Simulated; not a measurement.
SnS2 (P-3m1), computed twice by G0W0.

```xyz
3
Lattice="3.6456 0.0000 0.0000 -1.8228 3.1572 0.0000 0.0000 0.0000 5.8934" Properties=species:S:1:pos:R:3 pbc="T T T"
Sn    0.0000    0.0000    0.0000
S     0.0000    2.1048    1.4866
S     1.8228    1.0524    4.4068
```

Geometry: measured lattice cell, ions relaxed with PBE; the structure entry is the Materials Project's. The runs that relaxed it are not among those shown. PAW set soft_2, made with PBE.

The first (start PBE, 6×6×4 mesh, 202 empty bands, screening to 120 eV; 1 × NVIDIA H100 80GB HBM3 (shared by 6 runs) with 3 threads of AMD EPYC 7R13 (Zen 3), shared host) gave, on its mesh: starting gap 1.45 eV, G0W0 gap 2.25 eV, RPA ε∞ (mean) 7.76, 32 s.

Q: The second changes mesh from 6×6×4 to 6×6×2. What does it give?

It gave: starting gap 1.47 eV, G0W0 gap 2.28 eV, RPA ε∞ (mean) 7.60, 12 s. The G0W0 gap moves by +0.03 eV, +0.02 eV from the start and +0.01 eV from the correction. Σc changes by +0.12 eV at the valence top and +0.02 eV at the conduction bottom, and Σx − Vxc between them by +0.10 eV.

Limits: not at the basis limit; no spin-orbit coupling; coarse k mesh.

[Paths, hosts, dates, memory and timing lines, banners, echoed tables and standing remarks are left out of the program output.]

[Logs are printed without paths, hosts, clocks, repeated set-up lines and the standing remarks that a program may print on its own settings, such as how far it seeks lower states.]

[Runs of the session that timed out or met a known fault of the program may be left out.]

[Cells called generated may have been cut or substituted from an entry of the Crystallography Open Database or the Materials Project.]

[Hosts, paths, dates, database ids (printed as entryN), source tags and the programs' standing remarks are cut or masked in the printed files.]
